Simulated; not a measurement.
# H_i (antibonding, by P) (−1) in a 54-atom cell of BP (F-43m), part 2 of 2

Aim: the structure, spin and electronic states of H_i (antibonding, by P) in BP (F-43m) with charge −1. The model is a cell of 54 host atoms with 1 H put in.

Plane-wave PAW DFT, r2SCAN; relaxation and single points of a defect supercell at fixed charge in a uniform background.

So far: Set-up; Geometry, r2SCAN.

**3. Single point on the relaxed structure**

Level of this step: plane-wave PAW DFT, r2SCAN; single point of a charged defect supercell on the structure relaxed with r2SCAN; PAW set soft_1.

This run also reports how far each state near the gap is spread.

Contents of qm1.point/input.yaml:

```yaml
crystal:
  checkpoint: "../qm1.relax.run"
  host: checkpoint
total_charge: -1
basis:
  ecutwfc: 500
  xc_grid: 2
hamiltonian:
  xc: r2scan
  pseudopotentials: { kind: paw, paw: { folder: soft_1 } }
kpoints:
  mp_grid: { grid: [2, 2, 2], shift: [0.5, 0.5, 0.5] }
scf:
  occupations: { method: fixed }
  max_iter: 60
output:
  forces: true
  eigenvalues: true
  charged_corrections:
    epsilon: 9.31
    static_epsilon: 9.42
    defect_position: [0.189277, 0.522611, 0.522611]
  eigenstates: { localisation: true }
  populations: true
  band_densities: [{ bands: [v1, v1] }, { bands: [c1, c1] }]
  write_density: true
  write_potential: true
  volumetric_format: npy
checkpoint:
  read: "../qm1.relax.run"
  write: "../qm1.point.run"
  compress: false
  write_wavefunctions: false
  write_every: 100000
```

On the command line:

```bash
> dft run input.yaml --threads 4 --pin off --max-ram 7536MiB --backend cpu --events-out ev --progress --plain --runs-dir out
```

Numbers of over 12 decimals in the logs are rounded to 6 here.

Log:

```text
[...]
crystal.checkpoint: the structure is that of <dir>, a `relax` run, at its step 6: its result, under r2scan at a charge of -1 e; 55 atoms read, 0 with a starting moment; crystal.structure_sha256 for this input is
[...]
Crystal: 55 atoms, lattice volume = 630.129 Å³
Basis set: ecut = 500 eV, 16049 PW (Γ), exchange–correlation on 144×144×144 points (8 copies of the dense FFT grid, shifted against one another)
Bands: 164, of which v1, the nominal top of the filled ones, is band 109 counted from 1 (108 counted from 0)
Symmetry: 1 space group operations
[...]
k-points: 4 of 8 (time reversal used)
[...]
SCF iter   1: F=—  HF=-24753.855013 eV  |F-HF|=—  |Δ(HF+E_count)|=         —  Δρ=6.64e-7  dr2=1.97e-9  dr2_τ=4.77e-11  ethr=2.87e-12  ⟨swp⟩=3.0  Hψ=1541  notcnv=0
[...]
SCF iter   2: F=-24753.855013 eV  HF=-24753.855013 eV  |F-HF|=7.68e-10  |Δ(HF+E_count)|=   1.19e-9  Δρ=4.14e-7  dr2=7.40e-10  dr2_τ=1.61e-11  ethr=1.00e-12  ⟨swp⟩=8.0  Hψ=2939  notcnv=0
SCF 1 converged in 2 iterations: F = -24753.855013 eV  dr2 = 7.40e-10
[...]
SCF converged after 2 iterations
Free energy (F): -24753.855013 eV
[...]
Internal energy: -24753.855013 eV  (E = F + TS)
E sigma→0 (E₀):  -24753.855013 eV
Fermi energy:    9.691552 eV
[...]
--- Forces (eV/Å), atoms counted from 1 ---
  atom   1  B      0.00394493     0.00355428     0.00518073
  atom   2  P     -0.00452365    -0.00408172    -0.00659708
  [... 1 atom left out ...]
  atom   4  P     -0.00049978     0.00190088    -0.00049322
  [... 3 atoms left out ...]
  atom   8  P      0.00085506     0.00056819     0.00108758
  [... 1 atom left out ...]
  atom  10  P     -0.00195830    -0.00252974    -0.00205196
  atom  11  B      0.00984786     0.00898528     0.00532010
  [... 5 atoms left out ...]
  atom  17  B      0.00689256    -0.00049194     0.00561094
  [... 9 atoms left out ...]
  atom  27  B      0.00500576     0.00938054     0.01059739
  [... 1 atom left out ...]
  atom  29  B      0.00230967     0.00503768     0.00366988
  [... 3 atoms left out ...]
  atom  33  B      0.00469697    -0.00006143     0.00724248
  [... 12 atoms left out ...]
  atom  46  P      0.00091666     0.00050189     0.00078690
  [... 8 atoms left out ...]
  atom  55  H     -0.01063599    -0.00737067    -0.01117546
  max |Σ_I F_I| component: 7.27e-3 eV/Å
--- Charged-cell corrections in eV (Makov–Payne, q = -1.000 e, ε = 9.310 of the electrons, 9.420 with the ions) ---
[...]
E_corr1          = +0.260537  (monopole, q²α_M/2εL)
  F Makov-Payne    = n/a  (the rows are of the electrons' constant alone; dft place-levels tells what screens the charge)
[...]
--- Band table (eV) ---
[...]
[... further k-points left out ...]
--- Löwdin populations: 55 sites ---
  site symbol       q [e]
     0      B      3.6475
     1      P      4.3061
  [... 1 atom left out ...]
     3      P      4.2851
  [... 3 atoms left out ...]
     7      P      4.2851
  [... 1 atom left out ...]
     9      P      4.2822
    10      B      3.6509
  [... 5 atoms left out ...]
    16      B      3.6525
  [... 9 atoms left out ...]
    26      B      3.6509
  [... 1 atom left out ...]
    28      B      3.6526
  [... 3 atoms left out ...]
    32      B      3.6525
  [... 12 atoms left out ...]
    45      P      4.2851
  [... 8 atoms left out ...]
    54      H      1.2175
  spilling = 0.008698 (of n_electrons = 218.000000)
--- Band densities, each state counted as filled ---
  window                                       electrons  max residual (eV)  cut levels
  bands: [v1, v1]                               2.000000             1.7e-9           0
  bands: [c1, c1]                               2.000000             1.3e-5           1
```

It took 20 s on 4 threads of Arm Neoverse V2, shared host; peak memory 2.6 GiB.

States next to the filling edge at the first k-point, on the run's own zero (eigenstates.tsv). The participation number counts the atoms that a state is spread over, of 55; bands count from 0.

```tsv
spin	band	energy (eV)	occupation	participation	largest share on	share
both	103	8.052	2.00	53.0	B31	0.03
both	104	8.053	2.00	53.0	B23	0.03
both	105	8.235	2.00	52.2	B35	0.04
both	106	9.016	2.00	52.9	B31	0.03
both	107	9.017	2.00	52.9	B23	0.03
both	108	9.218	2.00	9.6	H55	0.29
both	109	11.038	0.00	53.7	P38	0.02
both	110	11.038	0.00	53.7	P38	0.02
both	111	11.166	0.00	51.0	P38	0.03
both	112	11.384	0.00	50.8	P24	0.03
both	113	11.384	0.00	50.8	P32	0.03
```

Under r2SCAN at the first k-point of a 2×2×2 shifted mesh, the highest filled state is spread over 10 of 55 atoms, and the lowest empty one, 1.82 eV above it, is spread over 54 of 55 atoms.

Valence electrons by atom (Löwdin), nearest atoms first, with the excess over far atoms of the same element, which can also hold differences between inequivalent host sites (the log counts sites from 0):

```tsv
atom	distance from the centre (Å)	electrons	excess
H55	0.52	1.217	-
P10	1.40	4.282	-0.032
B29	2.04	3.653	0.006
B17	2.04	3.653	0.006
B33	2.04	3.653	0.006
P4	2.15	4.285	-0.029
P46	2.15	4.285	-0.029
P8	2.15	4.285	-0.029
```

Smooth density of the highest filled band in the ac plane at fractional y = 0.523, through the centre, with atoms of H within 0.45 Å of it.

Ten steps, logarithmic in the rise over the least value, from '0' (0.00 Å⁻³) to '9' (0.60 Å⁻³), each cell a mean:
```
000000000000000000000000000
000000000000000000000000000
000000000000000000000000000
000000000000000000000000000
000000000000000000000000000
001100000000000000001000000
111111001110000000011100111
000012200110000000001100122
001111221010000000000100221
134542112100000000000000221
146776312210000000000000121
036898521210000000000000121
014799741111000000000000011
101467641011000000000000001
000134430011000000000000000
000001210011000000000000000
000111111211000000000000000
000012222211000000000000000
000001111110000000000000000
000000000000000000000000000
000000000110000000000000000
000000000111000000000000000
000000000011000000000000000
000000000000000000000000000
```
Columns run along a (9.6 Å), rows up along c (9.6 Å). Atoms in or near the plane, at fractional coordinates: H at (0.17, 0.50).

Smooth density of the lowest empty band in the ac plane at fractional y = 0.523, through the centre, with atoms of H within 0.45 Å of it.

Ten steps, logarithmic in the rise over the least value, from '0' (0.05 × 1e-2 Å⁻³) to '9' (3.60 × 1e-2 Å⁻³), each cell a mean:
```
333456532223345532111345543
544456644544456534443356644
655456665665556655554456666
555555555666555555555455565
445555444556655544444544444
344555433455665543334444432
234556533345566542233444432
123456642234456642123334332
222346653223445542123333222
444445555544456654433444443
456775556654456666554445565
436898545665555566555555555
423799643555555544555555445
431367642344555443445555444
443234542234455543334455543
344444442123456643222355543
334456532222356543222345532
544456632333456644443456644
655455542344456665555556765
555555443344455555555556665
455555443344454443345555543
345555433344455432234555432
234555432233455531023455532
233455531123345541001345542
```
Columns run along a (9.6 Å), rows up along c (9.6 Å). Atoms in or near the plane, at fractional coordinates: H at (0.17, 0.50).

Electrostatic potential energy in the ac plane at fractional y = 0.523, through the centre, with atoms of H within 0.45 Å of it. With pseudopotentials it is smooth inside the atoms' cores, unlike the true potential.

Ten even steps from '0' (-33 eV) to '9' (11 eV), each cell a mean:
```
799985103799985003799985103
589996200489996200589996200
489998632489998622489998631
789999987789999976789999987
999999999999999999999999999
999999999999999999999999999
999998899999998899999998899
999986468999986458999986457
799984004899985103799985102
489996100589996200589997200
379888521489998632489999621
689647876789999977789999976
999856999999999999999999999
999998999999999999999999999
999998889999998899999998899
999985357999986458999986458
799984003799985103799985103
589996200489996200489996200
489999632489998622489998632
789999987789999976789999976
999999999999999999999999999
999999999999999999999999999
999998899999998899999998899
999986458999986458999986458
```
Columns run along a (9.6 Å; values clipped at the 3rd and 97th percentile), rows up along c (9.6 Å). Atoms in or near the plane, at fractional coordinates: H at (0.17, 0.50).

From the caveats of place-levels on the r2SCAN run of this state at a 2×2×2 shifted mesh, each cut to its opening words:

- charge −1: its alignment with the host at atomic sites is doubtful: the mean over the far sites moves by +0.0538 eV from their farther parts to their nearer, more than [...]

**4. What came out**

```json
{
  "charge": "−1",
  "total moment": "none, the run has no spin polarisation",
  "energy gained in the first finished relaxation of this state as set up": "2.24 eV, from the start as set up",
  "largest displacement from the places given at the start": "0.53 Å",
  "neighbours of H55": "P 1.92, P 1.92, P 1.92, P 1.92, B 2.29, B 2.29, B 2.29, B 2.29, B 2.29, B 2.30 Å",
  "correction by place-levels, image charge and alignment (r2SCAN)": "0.21 eV",
  "highest filled state at the first k-point": "spread over 10 of 55 atoms",
  "lowest empty state at the first k-point": "1.82 eV above it, spread over 54 of 55 atoms"
}
```

What this shows: At charge −1 the cell relaxes by 2.24 eV from its start (a figure that depends in part on that start) in its first finished relaxation; after the last one (r2SCAN) atoms stand up to 0.53 Å from the places given at the start; at the first k-point the highest filled state is spread over 10 of 55 atoms and the lowest empty one lies 1.82 eV above it. place-levels (r2SCAN) holds charge −1 at 0 μB, and puts (0/−1) at 0.69 eV (no change of the lowest state) above the valence top, with a gap of 1.41 eV. The energy fell by 2.244 eV from the randomly displaced start; against the sites as typed, H55 ends farthest off, by 0.53 Å, once the mean shift is taken out. Against a neutral run at the same places, place-levels reads the difference in charge as narrow (1.24 Å where it is widest against the cell, wide from 1.36 Å); the carrier so read can be that of either run. What this leaves open: r2SCAN makes the gap too small and tends to spread out bound carriers.

[Logs are printed without paths, hosts, clocks, repeated set-up lines and the standing remarks that a program may print on its own settings, such as how far it seeks lower states.]

[Hosts, paths, dates, database ids (printed as entryN), source tags and the programs' standing remarks are cut or masked in the printed files.]

[A defect's name tells the site on which it was built; relaxed atoms can leave that site.]

[For some hosts the program warned that the k-mesh of the response run may be too coarse for force constants and the static dielectric constant; such warnings are not shown here.]
